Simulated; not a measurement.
# Elastic constants of tetragonal WSi₂ for a c-axis film: biaxial and uniaxial strain, reciprocity and compressibility

## What is wanted

A diffraction scan on a c-axis film of WSi₂ gives the lattice constant along the normal, while the designer needs the stress in the plane. The link between them is a set of elastic constants. This memo obtains them from two computed strain series, tests the series against each other, and uses the constants for a film compressed in its plane and for the crystal under pressure.

The phase is the tetragonal disilicide, I4/mmm. WSi₂ films are often amorphous or hexagonal as deposited and become tetragonal on annealing, so the numbers apply only after that change and with c along the normal. The grains may be turned about c at random, because equal in-plane strain gives all of them the same stress.

## Three constants are enough

Let both in-plane strains be $\varepsilon_\parallel$, the strain along c $\varepsilon_\perp$, and all shears zero. For small strains Hooke's law with a fourfold axis reduces to

$$\sigma_\parallel=(C_{11}+C_{12})\,\varepsilon_\parallel+C_{13}\,\varepsilon_\perp,\qquad \sigma_\perp=2C_{13}\,\varepsilon_\parallel+C_{33}\,\varepsilon_\perp .$$

The same $C_{13}$ stands in both equations because the stresses are derivatives of one elastic energy.

A film has a free surface, $\sigma_\perp=0$. Then $\varepsilon_\perp=-D\varepsilon_\parallel$ and $\sigma_\parallel=M\varepsilon_\parallel$, with

$$D=\frac{2C_{13}}{C_{33}},\qquad M=C_{11}+C_{12}-\frac{2C_{13}^2}{C_{33}} .$$

A column pulled along c has free sides, $\sigma_\parallel=0$. Then $\varepsilon_\parallel=-\nu_c\varepsilon_\perp$ and $\sigma_\perp=E_c\varepsilon_\perp$, with

$$\nu_c=\frac{C_{13}}{C_{11}+C_{12}},\qquad E_c=C_{33}-\frac{2C_{13}^2}{C_{11}+C_{12}} .$$

These expressions give $M=(C_{11}+C_{12})(1-D\nu_c)$ and $E_c=C_{33}(1-D\nu_c)$. Four slopes thus depend on three constants, and one relation is left over:

$$E_cD=2\nu_cM .$$

## Constants from the two series

The film considered below has this chosen strain:

| quantity | symbol | value | unit | origin |
| --- | --- | --- | --- | --- |
| in-plane strain of a film, tension positive | $\varepsilon_\parallel$ | −0.6 | % | chosen condition |

All runs are density-functional calculations with PBEsol, with the atoms relaxed in every cell. Starting structures of one or more of the runs came from the Crystallography Open Database.

Series under biaxial strain in the (001) plane: imposed strain ε, free strain ε′ (along the normal) and mean in-plane stress σ (tension positive), both from their values at ε = 0 (computed: unnamed code, plane waves, PAW, PBEsol, atoms relaxed at each strain):

| ε (%) | ε′ (%) | σ (GPa) | ε² | ε·ε′ | ε·σ |
| --- | --- | --- | --- | --- | --- |
| −1.0 | 0.376 | −5.547 | 1.00 | −0.376 | 5.547 |
| 1.0 | −0.337 | 5.135 | 1.00 | −0.337 | 5.135 |
| sum |  |  | 2.00 | −0.713 | 10.682 |

Each slope is a least-squares line through the origin. With one row on either side of zero, the quadratic part of the response cancels. The factor 100 converts strain from per cent.

$$D=-\frac{\sum\varepsilon\varepsilon'}{\sum\varepsilon^2}=-\frac{-0.713}{2.00}=0.3565$$

$$M=\frac{\sum\varepsilon\sigma}{\sum\varepsilon^2}=\frac{100\times10.682\ \text{GPa}}{2.00}=534.1\ \text{GPa}$$

In the second series the imposed strain is along c and the free strain lies across it.

Series under uniaxial stress along [001]: imposed strain ε, free strain ε′ (across the axis) and axial stress σ (tension positive), both from their values at ε = 0 (computed: unnamed code, plane waves, PAW, PBEsol, atoms relaxed at each strain):

| ε (%) | ε′ (%) | σ (GPa) | ε² | ε·ε′ | ε·σ |
| --- | --- | --- | --- | --- | --- |
| −1.0 | 0.176 | −5.494 | 1.00 | −0.176 | 5.494 |
| 1.0 | −0.171 | 5.011 | 1.00 | −0.171 | 5.011 |
| sum |  |  | 2.00 | −0.347 | 10.505 |

$$\nu_c=-\frac{-0.347}{2.00}=0.1735$$

Three slopes now fix the three constants:

$$C_{11}+C_{12}=\frac{M}{1-D\nu_c}=\frac{534.1\ \text{GPa}}{1-0.3565\times0.1735}=569.3\ \text{GPa}$$

$$C_{13}=\nu_c(C_{11}+C_{12})=0.1735\times569.3\ \text{GPa}=98.77\ \text{GPa}$$

$$C_{33}=\frac{2C_{13}}{D}=\frac{2\times98.77\ \text{GPa}}{0.3565}=554.1\ \text{GPa}$$

The axial stress of the second series has not been used, so Young's modulus along c is a prediction:

$$E_c=C_{33}-2\nu_cC_{13}=(554.1-2\times0.1735\times98.77)\ \text{GPa}=519.8\ \text{GPa}$$

## Shrinkage under pressure

Setting both stresses to $-P$ and solving the two equations gives the linear compressibilities. Their determinant is

$$\Delta=C_{33}(C_{11}+C_{12})-2C_{13}^2=(554.1\times569.3-2\times98.77^2)\ \text{GPa}^2=2.959\times10^{5}\ \text{GPa}^2 .$$

With a factor 1000 from 1/GPa to 1/TPa,

$$\beta_a=\frac{C_{33}-C_{13}}{\Delta}=\frac{1000\times(554.1-98.77)}{2.959\times10^{5}}\ \text{TPa}^{-1}=1.54\ \text{TPa}^{-1}$$

$$\beta_c=\frac{C_{11}+C_{12}-2C_{13}}{\Delta}=\frac{1000\times(569.3-2\times98.77)}{2.959\times10^{5}}\ \text{TPa}^{-1}=1.26\ \text{TPa}^{-1}$$

$$B=\frac{1}{2\beta_a+\beta_c}=\frac{1000}{2\times1.54+1.26}\ \text{GPa}=230\ \text{GPa}$$

Per GPa, a shortens by 0.154 % and c by 0.126 %, so c/a rises.

A separate series under hydrostatic stress tests the bulk modulus:

Rows under hydrostatic stress (computed: unnamed code, plane waves, PAW, PBEsol, shape and atoms relaxed):

| P (GPa) | ln(V/V₀) |
| --- | --- |
| 5.002 | −0.02066 |
| −0.004 | 0.00000 |
| −3.989 | 0.01785 |

A parabola for $\ln(V/V_0)$ as a function of $P$ is passed through the three rows. Its slope at $P=0$ is $-1/B$.

## The strained film

For the chosen in-plane compression,

$$\sigma_\parallel=M\varepsilon_\parallel=534.1\ \text{GPa}\times\frac{-0.6000}{100}=-3.20\ \text{GPa}$$

$$\frac{\Delta c}{c}=-D\varepsilon_\parallel=-0.3565\times(-0.6000\ \%)=0.214\ \%$$

## Tests and remaining doubt

| quantity | model | reference value | unit | model less reference |
| --- | --- | --- | --- | --- |
| Young's modulus along c | 519.8 | 525.2 (a) | GPa | −5.4 (−1.0 %) |
| bulk modulus | 230 | 231 (b) | GPa | −1.0 (−0.4 %) |

(a) Full calculation: unnamed code, plane waves, PAW, PBEsol, atoms relaxed at each strain, slope through the origin as in the table.

(b) Full calculation: unnamed code, plane waves, PAW, PBEsol, shape and atoms relaxed under hydrostatic stress, slope at zero pressure of a parabola through the three rows.

The reference for $E_c$ is the slope of the axial stress in the uniaxial table, so this comparison is the test of reciprocity. The free edges carry residual stresses of up to about 0.02 GPa. Divided by a stiffness near 550 GPa, these amount to at most roughly 0.004 % of strain, or one to two per cent of the free strains that determine $D$ and $\nu_c$. The miss lies within this bound. Correcting the free strains for the residual stresses recorded in the runs removes roughly half of it, so the two series obey the reciprocal relation to about 1 %. Since the relation holds for any elastic energy, the test concerns numerical quality and linearity, not PBEsol.

$C_{33}$ rests on the ratio $\nu_c/D$ of two small slopes. Taking it instead from the direct $E_c$, with $\nu_c$ and $C_{13}$ kept, raises it by 5.4 GPa, or about 1 %, which gives an idea of its numerical doubt.

The bulk moduli agree to better than half a per cent, and part of the difference is rounding of the compressibilities. The volumes alone do not test how the shrinkage divides between a and c. That difference is proportional to $C_{33}+C_{13}-(C_{11}+C_{12})$, only some 80 GPa left from much larger terms. Independent errors of 5 % in $C_{33}$ and $C_{11}+C_{12}$ could each change it by about a third. The cell lengths from the same hydrostatic runs confirm the division: near zero pressure a shortens by about 0.15 % per GPa and c by about 0.12 %.

For the film, the linear law errs in a known direction. The row at −1 % has about 4 % more stress and 5 % more normal strain than the fitted lines. Scaled to the chosen strain, the film values should be larger in magnitude by about 2 % and 3 %.

Against a real crystal, the error of the functional comes on top, and none of these tests measures it. $D$ is more exposed to it than $M$: an error of 10 % in the small constant $C_{13}$ alone would change $D$ by 10 % but $M$ by only 1 to 2 %. Room temperature normally softens the lattice a little. Defects, cracking and plastic relaxation lie outside the model.

To do better on the computed side, the k mesh and smearing should be tightened, since the crystal is a metal, and the free edges relaxed to smaller residual stress. The runs at ±2 and ±3 % strain, not used here, would supply the nonlinear terms. On the measured side, wafer curvature and diffraction on the same film would test $M/D$, and lattice constants under pressure would test $\beta_a$ and $\beta_c$ separately.

## Use in an experiment

A symmetric scan gives $\Delta c/c$, and the stress follows from

$$\sigma_\parallel=-\frac{M}{D}\,\frac{\Delta c}{c}.$$

The factor $M/D$ is about 1500 GPa, so an error of 0.01 % in the unstrained c shifts the stress by about 0.15 GPa, or 5 % of the stress found here. The constants are good enough for ranking deposition conditions. An absolute stress taken from $\Delta c/c$ alone carries the full doubt of $D$. Where the stress budget is tight, the in-plane lattice constant should be measured as well: the stress then needs only $M$, which depends far less on $C_{13}$.

Wall times in the study that this comes from, which may hold more runs than are used here (cell relaxation, PBEsol, Si2W, cutoff 600 eV), on shared hosts:

| atoms | k-mesh | hardware | runs | wall time |
| --- | --- | --- | --- | --- |
| 3 | 19×19×19 | 4 threads of Arm Neoverse V2 | 1 | 24 s |
| 6 | 14×14×6 | 4 threads of Arm Neoverse V2 | 7 | 13 to 31 s each |
| 3 | 19×19×19 | 4 threads of AMD EPYC 7B13 (Zen 3) | 1 | 25 s |
| 6 | 14×14×6 | 4 threads of AMD EPYC 7B13 (Zen 3) | 6 | 10 to 22 s each |
| 6 | 13×13×6 | 4 threads of AMD EPYC 7B13 (Zen 3) | 1 | 18 s |
| 3 | 19×19×19 | 3 threads of Intel Xeon at 2.80GHz (Skylake/Cascade Lake) | 8 | 28 to 92 s each |
| 3 | 19×19×19 | 4 threads of Intel Xeon at 2.60GHz (Ice Lake) | 7 | 12 to 39 s each |
